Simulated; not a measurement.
**The interstitial Cu_i (void) in SiO2 (P3_121) at charge 0**

Wanted: the geometry of Cu_i (void) at charge 0 in SiO2 (P3_121), and the states that it brings. We take a cell of 72 host atoms with 1 Cu put in.

Calculated with an electronic-structure code; plane-wave PAW DFT, r2SCAN; relaxation and single points of a defect supercell.

**1. The starting structure**

The cell holds 73 atoms: 24 Si, 48 O and 1 Cu. Its edges and angles: a = 9.842 Å, b = 9.842 Å, c = 10.833 Å, α = 90.0°, β = 90.0°, γ = 120.0°. It derives from SiO2 (space group P3_121). Nearest the centre at fractional (1.000, 0.173, 0.083): Cu73 at 0.00 Å, O54 at 2.26 Å, O6 at 2.26 Å, O59 at 2.27 Å, O7 at 2.27 Å, O13 at 2.39 Å, O44 at 2.39 Å, Si1 at 2.47 Å.

Screening for the image-charge correction: ε∞ = (2.49, 2.49, 2.52), ε0 = (4.64, 4.64, 4.86), computed on the host (DFPT, PBEsol, on the r2SCAN cell), and a cell off the functional's own equilibrium shifts the ionic part.

The cell's shortest repeat is 9.8 Å.

Spin is on, and the cell's moment is fixed at 1 μB.

**2. Relaxing the atoms, r2SCAN**

Each atom starts 0.05 Å or so off its site in a random direction: a symmetric start keeps its symmetry, and would miss off-centre moves and Jahn–Teller distortions. Forces are taken at one point at (¼, ¼, ¼). The electron count is odd, so at least one spin is unpaired; this run locks the moment at 1 μB.

q0_M1.relax/input.yaml reads:

```yaml
crystal:
  lattice:
    - [9.84220413, 0.0, 0.0]
    - [-4.92110207, 8.52359881, 0.0]
    - [0.0, 0.0, 10.83306953]
  atoms:
    - { symbol: Si, position: [0.26551436, 0.26551436, 0.0] }
    - { symbol: Si, position: [0.0, 0.23448564, 0.33333333] }
    - { symbol: Si, position: [0.23448564, 0.0, 0.16666667] }
    - { symbol: O, position: [0.13451903, 0.2066065, 0.39229212] }
    - { symbol: O, position: [0.2933935, 0.42791253, 0.05895878] }
    - { symbol: O, position: [0.07208747, 0.36548097, 0.22562545] }
    - { symbol: O, position: [0.2066065, 0.13451903, 0.10770788] }
    - { symbol: O, position: [0.36548097, 0.07208747, 0.27437455] }
    - { symbol: O, position: [0.42791253, 0.2933935, 0.44104122] }
    - { symbol: Si, position: [0.26551436, 0.26551436, 0.5] }
    - { symbol: Si, position: [0.0, 0.23448564, 0.83333333] }
    - { symbol: Si, position: [0.23448564, 0.0, 0.66666667] }
    - { symbol: O, position: [0.13451903, 0.2066065, 0.89229212] }
    - { symbol: O, position: [0.2933935, 0.42791253, 0.55895878] }
    - { symbol: O, position: [0.07208747, 0.36548097, 0.72562545] }
    - { symbol: O, position: [0.2066065, 0.13451903, 0.60770788] }
    - { symbol: O, position: [0.36548097, 0.07208747, 0.77437455] }
    - { symbol: O, position: [0.42791253, 0.2933935, 0.94104122] }
    - { symbol: Si, position: [0.26551436, 0.76551436, 0.0] }
    - { symbol: Si, position: [0.0, 0.73448564, 0.33333333] }
    - { symbol: Si, position: [0.23448564, 0.5, 0.16666667] }
    - { symbol: O, position: [0.13451903, 0.7066065, 0.39229212] }
    - { symbol: O, position: [0.2933935, 0.92791253, 0.05895878] }
    - { symbol: O, position: [0.07208747, 0.86548097, 0.22562545] }
    - { symbol: O, position: [0.2066065, 0.63451903, 0.10770788] }
    - { symbol: O, position: [0.36548097, 0.57208747, 0.27437455] }
    - { symbol: O, position: [0.42791253, 0.7933935, 0.44104122] }
    - { symbol: Si, position: [0.26551436, 0.76551436, 0.5] }
    - { symbol: Si, position: [0.0, 0.73448564, 0.83333333] }
    - { symbol: Si, position: [0.23448564, 0.5, 0.66666667] }
    - { symbol: O, position: [0.13451903, 0.7066065, 0.89229212] }
    - { symbol: O, position: [0.2933935, 0.92791253, 0.55895878] }
    - { symbol: O, position: [0.07208747, 0.86548097, 0.72562545] }
    - { symbol: O, position: [0.2066065, 0.63451903, 0.60770788] }
    - { symbol: O, position: [0.36548097, 0.57208747, 0.77437455] }
    - { symbol: O, position: [0.42791253, 0.7933935, 0.94104122] }
    - { symbol: Si, position: [0.76551436, 0.26551436, 0.0] }
    - { symbol: Si, position: [0.5, 0.23448564, 0.33333333] }
    - { symbol: Si, position: [0.73448564, 0.0, 0.16666667] }
    - { symbol: O, position: [0.63451903, 0.2066065, 0.39229212] }
    - { symbol: O, position: [0.7933935, 0.42791253, 0.05895878] }
    - { symbol: O, position: [0.57208747, 0.36548097, 0.22562545] }
    - { symbol: O, position: [0.7066065, 0.13451903, 0.10770788] }
    - { symbol: O, position: [0.86548097, 0.07208747, 0.27437455] }
    - { symbol: O, position: [0.92791253, 0.2933935, 0.44104122] }
    - { symbol: Si, position: [0.76551436, 0.26551436, 0.5] }
    - { symbol: Si, position: [0.5, 0.23448564, 0.83333333] }
    - { symbol: Si, position: [0.73448564, 0.0, 0.66666667] }
    - { symbol: O, position: [0.63451903, 0.2066065, 0.89229212] }
    - { symbol: O, position: [0.7933935, 0.42791253, 0.55895878] }
    - { symbol: O, position: [0.57208747, 0.36548097, 0.72562545] }
    - { symbol: O, position: [0.7066065, 0.13451903, 0.60770788] }
    - { symbol: O, position: [0.86548097, 0.07208747, 0.77437455] }
    - { symbol: O, position: [0.92791253, 0.2933935, 0.94104122] }
    - { symbol: Si, position: [0.76551436, 0.76551436, 0.0] }
    - { symbol: Si, position: [0.5, 0.73448564, 0.33333333] }
    - { symbol: Si, position: [0.73448564, 0.5, 0.16666667] }
    - { symbol: O, position: [0.63451903, 0.7066065, 0.39229212] }
    - { symbol: O, position: [0.7933935, 0.92791253, 0.05895878] }
    - { symbol: O, position: [0.57208747, 0.86548097, 0.22562545] }
    - { symbol: O, position: [0.7066065, 0.63451903, 0.10770788] }
    - { symbol: O, position: [0.86548097, 0.57208747, 0.27437455] }
    - { symbol: O, position: [0.92791253, 0.7933935, 0.44104122] }
    - { symbol: Si, position: [0.76551436, 0.76551436, 0.5] }
    - { symbol: Si, position: [0.5, 0.73448564, 0.83333333] }
    - { symbol: Si, position: [0.73448564, 0.5, 0.66666667] }
    - { symbol: O, position: [0.63451903, 0.7066065, 0.89229212] }
    - { symbol: O, position: [0.7933935, 0.92791253, 0.55895878] }
    - { symbol: O, position: [0.57208747, 0.86548097, 0.72562545] }
    - { symbol: O, position: [0.7066065, 0.63451903, 0.60770788] }
    - { symbol: O, position: [0.86548097, 0.57208747, 0.77437455] }
    - { symbol: O, position: [0.92791253, 0.7933935, 0.94104122] }
    - { symbol: Cu, position: [1.0, 0.173454, 0.083333] }
  host:
    repeats: [2, 2, 2]
    atoms:
      - { symbol: Si, position: [0.53102872, 0.53102872, 0.0] }
      - { symbol: Si, position: [0.0, 0.46897128, 0.66666667] }
      # ... 7 more atoms of the perfect host
basis:
  ecutwfc: 500
  xc_grid: 2
hamiltonian:
  xc: r2scan
  pseudopotentials: { kind: paw, paw: { folder: soft_1 } }
kpoints:
  mp_grid: { grid: [1, 1, 1], shift: [0.25, 0.25, 0.25] }
magnetization:
  spin_polarized: true
  initial_magnetization: 1
  spin_locking: { lock_magnetization: hard }
scf:
  occupations: { method: fixed }
  max_iter: 60
output:
  forces: true
  charged_corrections:
    epsilon: [2.49, 2.49, 2.52]
    static_epsilon: [4.64, 4.64, 4.86]
    defect_position: [1.0, 0.173454, 0.083333]
relax:
  f_tol: 0.02
  max_steps: 80
  random_displacement: { amplitude: 0.05, seed: 5014 }
checkpoint:
  write: "../q0_M1.relax.run"
  compress: false
  write_wavefunctions: true
  write_every: 100000
```

Command:

```console
> dft run input.yaml --threads 4 --pin off --max-ram 15073MiB --backend cpu --events-out ev --progress --plain --runs-dir out
```

Numbers of over 12 decimals in the logs are rounded to 6 here.

The program printed:

```text
[... repeated set-up lines and file paths are left out, and long positions are rounded to six places ...]
Warning: This run holds its total moment fixed (magnetization.spin_locking.lock_magnetization: hard) and mixes its density by anderson or broyden (scf.mixing.algorithm, typed or taken by auto). [...]
Engine: dft, aarch64-unknown-linux-gnu
Pseudopotentials: kind: paw
Pseudopotential: Si, paw, valence charge 4, recommended cutoff 500 eV (meta_gga), soft_1/Si.paw
Pseudopotential: O, paw, valence charge 6, recommended cutoff 500 eV (meta_gga), soft_1/O.paw
Pseudopotential: Cu, paw, valence charge 19, recommended cutoff 500 eV (meta_gga), soft_1/Cu.paw
Functional definition: r2SCAN
  parameter k0 = 0.174
  parameter k1 = 0.065
  parameter a1 = 4.9479
  exchange = r2scan_x(k0 = k0, k1 = k1, a1 = a1)
  correlation = r2scan_c
Crystal: 73 atoms, lattice volume = 908.797 Å³
Basis set: ecut = 500 eV, 23025 PW (Γ), exchange–correlation on 144×144×160 points (8 copies of the dense FFT grid, shifted against one another)
Bands: 275, of which v1, the nominal top of the filled ones, is band 202 counted from 1 (201 counted from 0)
Symmetry: 1 space group operations
k-points: 1
Non-local potential: Si, projectors of the file, l = 0: 2, l = 1: 2, l = 2: 1
Non-local potential: O, projectors of the file, l = 0: 2, l = 1: 2, l = 2: 1
Non-local potential: Cu, projectors of the file, l = 0: 3, l = 1: 2, l = 2: 3, l = 3: 1
PAW form: soft (Blöchl's): semilocal exchange-correlation on the pseudo side does not see the compensation charge
PAW frozen core: Si, regenerated for the run's functional (the file was generated under x = pbe(κ = 0.804, μ = 0.219515), c = pbe(β = 0.066725))
PAW frozen core: O, regenerated for the run's functional (the file was generated under x = pbe(κ = 0.804, μ = 0.219515), c = pbe(β = 0.066725))
PAW frozen core: Cu, regenerated for the run's functional (the file was generated under x = pbe(κ = 0.804, μ = 0.219515), c = pbe(β = 0.066725))
PAW one-centre angular grid: Si, 302 points (default); XC on 160 Gauss nodes
PAW one-centre angular grid: O, 302 points (default); XC on 160 Gauss nodes
PAW one-centre angular grid: Cu, 590 points (default); XC on 160 Gauss nodes
Initial density: superposition of atomic densities (chi_scale 0.1, normalization cell, long waves kept (reshape's long-wave potential 0.75 eV rms))
Starting moments: Σ|m| = 1 μB on 73 of 73 sites
Initial wavefunctions: pseudopotential atomic-orbital guess
Functional: x = r2scan, c = r2scan; τ floored in thin density (d = 2e-4 eV/Å³)
SCF iter   1: F=—  HF=-49383.132368 eV  |F-HF|=—  |Δ(HF+E_count)|=         —  Δρ=7.10e-2 (↑7.10e-2 ↓6.95e-2)  dr2=1.66e2  dr2_τ=3.97e0  dr2_m=1.26e-1  M=1.000 μB ∫|m|=1.043 μB  β_m=1.20  ethr=3.10e-3  ⟨swp⟩=6.0  Hψ=2098  notcnv=0  defer=140
preconditioner: auto → Resta (q_TF=auto, 2.382 Å⁻¹)  ε∞=2.7  [insulator: Δε(μ)=2.966 eV  Ē_g=18.832 eV  n_scr=212 (ndim 8)  ℏωp=24.2 eV  f_vac=0.008  ε∞_Penn≈2.7]
spin=Collinear: Resta preconditioning applied to the charge; magnetization (m = ρ↑ − ρ↓) channel mixes plain (no charge-response kernel on spin).
SCF iter   2: F=—  HF=-49349.328148 eV  |F-HF|=—  |Δ(HF+E_count)|=    3.38e1  Δρ=3.45e-2 (↑3.34e-2 ↓3.45e-2)  dr2=4.51e1  dr2_τ=4.11e-1  dr2_m=2.40e-2  M=1.000 μB ∫|m|=1.092 μB  β_m=1.20  ethr=3.10e-3  ⟨swp⟩=4.5  Hψ=1241  notcnv=0  defer=141  κ⁻¹=1.0e0(r=1)
SCF iter   3: F=—  HF=-49344.023949 eV  |F-HF|=—  |Δ(HF+E_count)|=    5.30e0  Δρ=1.66e-2 (↑1.63e-2 ↓1.66e-2)  dr2=5.64e0  dr2_τ=8.85e-2  dr2_m=1.02e-2  M=1.000 μB ∫|m|=1.150 μB  β_m=1.20  ethr=3.10e-3  ⟨swp⟩=3.5  Hψ=1386  notcnv=0  defer=143  κ⁻¹=5.0e-2(r=2)
SCF iter   4: F=—  HF=-49344.430952 eV  |F-HF|=—  |Δ(HF+E_count)|=   4.07e-1  Δρ=1.02e-2 (↑1.02e-2 ↓1.01e-2)  dr2=1.74e0  dr2_τ=3.69e-2  dr2_m=5.40e-3  M=1.000 μB ∫|m|=1.092 μB  β_m=1.20  ethr=1.40e-3  ⟨swp⟩=2.0  Hψ=974  notcnv=0  defer=142  κ⁻¹=1.0e-2(r=3)
SCF iter   5: F=—  HF=-49344.998858 eV  |F-HF|=—  |Δ(HF+E_count)|=   5.68e-1  Δρ=4.25e-3 (↑3.94e-3 ↓4.25e-3)  dr2=3.86e-1  dr2_τ=4.54e-3  dr2_m=9.26e-4  M=1.000 μB ∫|m|=1.083 μB  β_m=1.20  ethr=4.33e-4  ⟨swp⟩=3.5  Hψ=985  notcnv=0  defer=143  κ⁻¹=4.1e-3(r=4)
SCF iter   6: F=—  HF=-49345.031318 eV  |F-HF|=—  |Δ(HF+E_count)|=   3.25e-2  Δρ=3.10e-3 (↑2.68e-3 ↓3.10e-3)  dr2=2.23e-1  dr2_τ=1.56e-3  dr2_m=5.99e-4  M=1.000 μB ∫|m|=1.077 μB  β_m=1.20  ethr=9.59e-5  ⟨swp⟩=2.0  Hψ=574  notcnv=0  defer=143  κ⁻¹=1.6e-4(r=5)
SCF iter   7: F=—  HF=-49345.028560 eV  |F-HF|=—  |Δ(HF+E_count)|=   2.76e-3  Δρ=1.14e-3 (↑1.14e-3 ↓7.00e-4)  dr2=2.06e-2  dr2_τ=1.69e-4  dr2_m=6.18e-4  M=1.000 μB ∫|m|=1.075 μB  β_m=1.20  ethr=5.53e-5  ⟨swp⟩=3.5  Hψ=825  notcnv=0  defer=143  κ⁻¹=1.9e-5(r=6)
SCF iter   8: F=—  HF=-49345.025667 eV  |F-HF|=—  |Δ(HF+E_count)|=   2.89e-3  Δρ=4.26e-4 (↑4.13e-4 ↓4.26e-4)  dr2=4.22e-3  dr2_τ=7.87e-5  dr2_m=6.68e-6  M=1.000 μB ∫|m|=1.075 μB  β_m=1.20  ethr=5.11e-6  ⟨swp⟩=2.0  Hψ=581  notcnv=0  defer=143  κ⁻¹=1.4e-5(r=7)
SCF iter   9: F=—  HF=-49345.027227 eV  |F-HF|=—  |Δ(HF+E_count)|=   1.56e-3  Δρ=2.30e-4 (↑2.30e-4 ↓2.18e-4)  dr2=1.01e-3  dr2_τ=2.33e-5  dr2_m=5.04e-6  M=1.000 μB ∫|m|=1.075 μB  β_m=1.20  ethr=1.05e-6  ⟨swp⟩=2.0  Hψ=819  notcnv=0  defer=143  κ⁻¹=3.3e-6(r=8)
SCF iter  10: F=—  HF=-49345.029127 eV  |F-HF|=—  |Δ(HF+E_count)|=   1.90e-3  Δρ=2.54e-4 (↑2.54e-4 ↓2.47e-4)  dr2=1.30e-3  dr2_τ=7.29e-6  dr2_m=1.40e-6  M=1.000 μB ∫|m|=1.075 μB  β_m=1.20  ethr=2.52e-7  ⟨swp⟩=3.0  Hψ=828  notcnv=0  defer=143  κ⁻¹=1.9e-6(r=8)
SCF iter  11: F=—  HF=-49345.029216 eV  |F-HF|=—  |Δ(HF+E_count)|=   8.90e-5  Δρ=1.50e-4 (↑1.50e-4 ↓1.40e-4)  dr2=4.56e-4  dr2_τ=2.40e-6  dr2_m=8.15e-7  M=1.000 μB ∫|m|=1.075 μB  β_m=1.20  ethr=2.52e-7  ⟨swp⟩=2.0  Hψ=424  notcnv=0  defer=143  κ⁻¹=4.5e-6(r=8)
SCF iter  12: F=—  HF=-49345.029111 eV  |F-HF|=—  |Δ(HF+E_count)|=   1.04e-4  Δρ=5.87e-5 (↑5.87e-5 ↓5.06e-5)  dr2=6.91e-5  dr2_τ=4.15e-7  dr2_m=2.77e-7  M=1.000 μB ∫|m|=1.075 μB  β_m=1.20  ethr=1.13e-7  ⟨swp⟩=2.0  Hψ=616  notcnv=0  defer=143  κ⁻¹=2.1e-6(r=8)
SCF iter  13: F=-49345.029087 eV  HF=-49345.029083 eV  |F-HF|=4.08e-6  |Δ(HF+E_count)|=   2.83e-5  Δρ=1.05e-5 (↑1.05e-5 ↓1.04e-5)  dr2=1.93e-6  dr2_τ=2.74e-8  dr2_m=3.11e-8  M=1.000 μB ∫|m|=1.075 μB  ethr=2.48e-9  ⟨swp⟩=4.0  Hψ=1781  notcnv=0
SCF 1 converged in 13 iterations: F = -49345.029087 eV  dr2 = 1.93e-6
  greatest PAW one-centre occupation: 1.002 electrons in one spin orbital (limit 2), on the Cu atom at site 72 (counted from 0), in its partial waves of l = 0
[...]
relax step  15: F+E_penalty+E_count = -49348.96727475 eV  Δ(F+E_penalty+E_count) = -1.171e-2 eV  max|allowed force component| = 6.309e-2 eV/Å  Δτ_max = 0.0327 Å  (11 SCF iters, accepted)
relax step  16: F+E_penalty+E_count = -49348.97572932 eV  Δ(F+E_penalty+E_count) = -8.455e-3 eV  max|allowed force component| = 1.185e-1 eV/Å  Δτ_max = 0.1000 Å  (11 SCF iters, accepted)
relax step  17: F+E_penalty+E_count = -49348.98294567 eV  Δ(F+E_penalty+E_count) = -7.216e-3 eV  max|allowed force component| = 1.888e-1 eV/Å  Δτ_max = 0.1457 Å  (11 SCF iters, dr2 threshold 8.77e-7 eV, accepted)
relax step  18: F+E_penalty+E_count = -49348.98859618 eV  Δ(F+E_penalty+E_count) = -5.651e-3 eV  max|allowed force component| = 1.219e-1 eV/Å  Δτ_max = 0.0506 Å  (7 SCF iters, dr2 threshold 3.57e-5 eV, accepted)
relax step  19: F+E_penalty+E_count = -49348.99427435 eV  Δ(F+E_penalty+E_count) = -5.678e-3 eV  max|allowed force component| = 5.848e-2 eV/Å  Δτ_max = 0.0651 Å  (8 SCF iters, dr2 threshold 6.18e-6 eV, accepted)
relax step  20: F+E_penalty+E_count = -49348.98344582 eV  Δ(F+E_penalty+E_count) = +1.083e-2 eV  max|allowed force component| = 1.312e-1 eV/Å  Δτ_max = 0.0932 Å  (10 SCF iters, dr2 threshold 7.88e-7 eV, rejected (line search))
relax step  21: F+E_penalty+E_count = -49348.99670982 eV  Δ(F+E_penalty+E_count) = -2.435e-3 eV  max|allowed force component| = 6.080e-2 eV/Å  Δτ_max = 0.0452 Å  (11 SCF iters, accepted)
relax step  22: F+E_penalty+E_count = -49348.99936901 eV  Δ(F+E_penalty+E_count) = -2.659e-3 eV  max|allowed force component| = 1.125e-2 eV/Å  Δτ_max = 0.0204 Å  (8 SCF iters, dr2 threshold 8.52e-7 eV, accepted)
iter 1 solved again at ethr=1.35e-10 eV; its pass at ethr=3.10e-3 eV (dr2=5.46e-7 eV) is discarded
SCF iter   1: F=—  HF=-49348.999368 eV  |F-HF|=—  |Δ(HF+E_count)|=         —  Δρ=4.81e-6 (↑4.78e-6 ↓4.81e-6)  dr2=5.46e-7  dr2_τ=1.19e-8  dr2_m=1.59e-9  M=1.000 μB ∫|m|=1.176 μB  β_m=1.20  ethr=1.35e-10  ⟨swp⟩=1.0  Hψ=1250  notcnv=0  defer=135
SCF iter   2: F=—  HF=-49348.999369 eV  |F-HF|=—  |Δ(HF+E_count)|=   2.98e-7  Δρ=3.57e-6 (↑3.56e-6 ↓3.57e-6)  dr2=3.22e-7  dr2_τ=6.62e-9  dr2_m=1.32e-10  M=1.000 μB ∫|m|=1.176 μB  β_m=1.20  ethr=1.35e-10  ⟨swp⟩=1.5  Hψ=416  notcnv=0  defer=135  κ⁻¹=1.0e0(r=1)
SCF iter   3: F=-49348.999369 eV  HF=-49348.999369 eV  |F-HF|=1.92e-8  |Δ(HF+E_count)|=   4.31e-7  Δρ=8.06e-7 (↑8.06e-7 ↓8.00e-7)  dr2=2.74e-8  dr2_τ=3.64e-10  dr2_m=4.95e-10  M=1.000 μB ∫|m|=1.176 μB  ethr=2.48e-11  ⟨swp⟩=2.5  Hψ=1671  notcnv=0
SCF 23 converged in 3 iterations: F = -49348.999369 eV  dr2 = 2.74e-8
relax step  23: F+E_penalty+E_count = -49348.99936913 eV  Δ(F+E_penalty+E_count) = -1.202e-7 eV  max|allowed force component| = 1.118e-2 eV/Å  Δτ_max = 0.0000 Å  (3 SCF iters, accepted)
NSCF: frozen V_eff on 1 k-points
the band table was solved once a step of the walk had ended and its energy, with any forces and stress, was formed, with the checks that follow a solve (2880 applications of the Hamiltonian). They found nothing against the state; [...]
iter 1 solved again at ethr=6.79e-12 eV; its pass at ethr=3.10e-3 eV (dr2=2.74e-8 eV) is discarded
SCF iter   1: F=—  HF=-49348.999369 eV  |F-HF|=—  |Δ(HF+E_count)|=         —  Δρ=8.07e-7 (↑8.07e-7 ↓8.00e-7)  dr2=2.74e-8  dr2_τ=3.65e-10  dr2_m=4.94e-10  M=1.000 μB ∫|m|=1.176 μB  β_m=1.20  ethr=6.79e-12  ⟨swp⟩=1.0  Hψ=1532  notcnv=0
SCF iter   2: F=-49348.999369 eV  HF=-49348.999369 eV  |F-HF|=1.23e-8  |Δ(HF+E_count)|=   1.03e-8  Δρ=5.58e-7 (↑5.58e-7 ↓5.58e-7)  dr2=1.58e-8  dr2_τ=1.01e-10  dr2_m=2.35e-11  M=1.000 μB ∫|m|=1.176 μB  ethr=6.79e-12  ⟨swp⟩=3.0  Hψ=1263  notcnv=0
SCF 24 converged in 2 iterations: F = -49348.999369 eV  dr2 = 1.58e-8
NSCF: frozen V_eff on 1 k-points
the band table was solved once a step of the walk had ended and its energy, with any forces and stress, was formed, with the checks that follow a solve (1897 applications of the Hamiltonian). They found nothing against the state; [...]
SCF converged after 2 iterations
Stability not checked: this state was not tested for a lower state beside it, because the mixer in use, unlike msr1, does not test its closes by its own steps (another_mixer; see scf.mixing.algorithm and scf.lower_state_search)
Magnetization: 1.0000 μB (202.0000 up, 201.0000 down)
Absolute magnetization: 1.2157 μB (∫|ρ↑−ρ↓|, with the PAW one-centre terms)
Spin contamination: 0.0116 ħ² per cell (⟨S²⟩ above its minimum at these occupations)
Per-site moments (μB) at R_I (Å): [(-0.000105884, 0.660473), (-0.000799969, 0.663172), (0.000326666, 0.657849), [... 70 left out ...]
Free energy (F): -49348.999369 eV
Harris-Foulkes:  -49348.999369 eV  (|F-HF|=1.23e-8)
Internal energy: -49348.999369 eV  (E = F + TS)
E sigma→0 (E₀):  -49348.999369 eV
Fermi energy:    6.281323 (↑ 6.281323, ↓ 4.681477) eV
--- Per-component energies (eV) ---
  E_band       = -2401.846258
  E_kinetic    = 9666.162360
  E_local      = -30547.710958  (includes V_loc(G=0)·N_el)
  E_nonlocal   = 3907.719230
  E_hartree    = 11786.396506
  E_xc         = -4783.493740
  E_vxc        = -6312.401083  (∫ρ·V_xc dr)
  E_paw        = -22250.114956  (= ΣΔE_a)
  E_vpaw       = -3082.497064  (= ΣTr[D̂ρ^β])
  E_aug_tail   = 0.013919  (compensation charges beyond the density's cutoff)
  E_vtau       = 394.074908  (kinetic-family band-sum trace: ∫τ·v_τ [+ j·A + Jᵃ·Aᵃ] dr)
  E_ewald      = -17124.303055
  E_core_change = -3.668675  (= ΣΔE_core)
  E_smearing   = -0.000000  (= −TS)
  E_closure    = 0.000000  (closes the sum)
  Σ components = -49348.999369   (vs F -49348.999369, Δ=0.00e0)
--- Forces (eV/Å), atoms counted from 1 ---
  atom   1  Si    -0.00118151    -0.00361598     0.00462287
  atom   2  Si     0.00397130     0.00386244    -0.00107804
  [... 2 atoms left out ...]
  atom   5  O      0.00235723     0.00100232    -0.00562742
  atom   6  O     -0.00191430    -0.00056326     0.00001918
  atom   7  O      0.00327735     0.00763383    -0.00222386
  [... 5 atoms left out ...]
  atom  13  O     -0.00543619    -0.00115225    -0.00333144
  [... 25 atoms left out ...]
  atom  39  Si     0.00146324     0.00472484     0.00801057
  [... 4 atoms left out ...]
  atom  44  O      0.00012016    -0.00237948    -0.00513796
  [... 9 atoms left out ...]
  atom  54  O      0.00378797    -0.00136958    -0.00267859
  [... 4 atoms left out ...]
  atom  59  O     -0.00368610    -0.00410955    -0.00442435
  [... 13 atoms left out ...]
  atom  73  Cu     0.00456024     0.00189933     0.00028032
  max |Σ_I F_I| component: 1.17e-3 eV/Å
--- Band table (eV) ---
  k-point 0 ↑: bands = ["-109.1373", "-65.1186", "-65.0097", "-64.9258", [... 267 left out ...] "15.1620", "15.2478", "15.2868", "15.3698"]
  k-point 0 ↓: bands = ["-109.2382", "-65.2108", "-65.0999", "-65.0179", [... 267 left out ...] "15.1766", "15.2658", "15.3031", "15.3838"]
--- Relaxed structure (23 steps of the walk, 20 accepted, 0 SCFs on fresh bases) ---
  F+E_penalty+E_count = -49348.99936913 eV   max|allowed force component| = 1.118e-2 eV/Å
  atoms:
    - { symbol: Si, position: [0.268390, 0.266216, -0.001264] }
    - { symbol: Si, position: [-0.009622, 0.241665, 0.341557] }
    [... 2 atoms left out ...]
    - { symbol: O, position: [0.290870, 0.420841, 0.066281] }
    - { symbol: O, position: [0.067750, 0.366640, 0.229481] }
    - { symbol: O, position: [0.216000, 0.127684, 0.103399] }
    [... 5 atoms left out ...]
    - { symbol: O, position: [0.134378, 0.206968, 0.893990] }
    [... 25 atoms left out ...]
    - { symbol: Si, position: [0.740715, 0.002400, 0.165188] }
    [... 4 atoms left out ...]
    - { symbol: O, position: [0.828309, 0.089185, 0.302185] }
    [... 9 atoms left out ...]
    - { symbol: O, position: [0.928842, 0.296234, 0.939121] }
    [... 4 atoms left out ...]
    - { symbol: O, position: [0.743585, 0.916088, 0.028334] }
    [... 13 atoms left out ...]
    - { symbol: Cu, position: [0.976080, 0.002737, 0.164553] }
```

Wall time 17 min (4 threads of Arm Neoverse V1, shared host); peak memory 3.8 GiB; 66 min of CPU time.

(Continued in part 2 of 2.)

[Logs are printed without paths, hosts, clocks, repeated set-up lines and the standing remarks that a program may print on its own settings, such as how far it seeks lower states.]

[Hosts, paths, dates, database ids (printed as entryN), source tags and the programs' standing remarks are cut or masked in the printed files.]

[A defect's name tells the site on which it was built; relaxed atoms can leave that site.]

[For some hosts the program warned that the k-mesh of the response run may be too coarse for force constants and the static dielectric constant; such warnings are not shown here.]
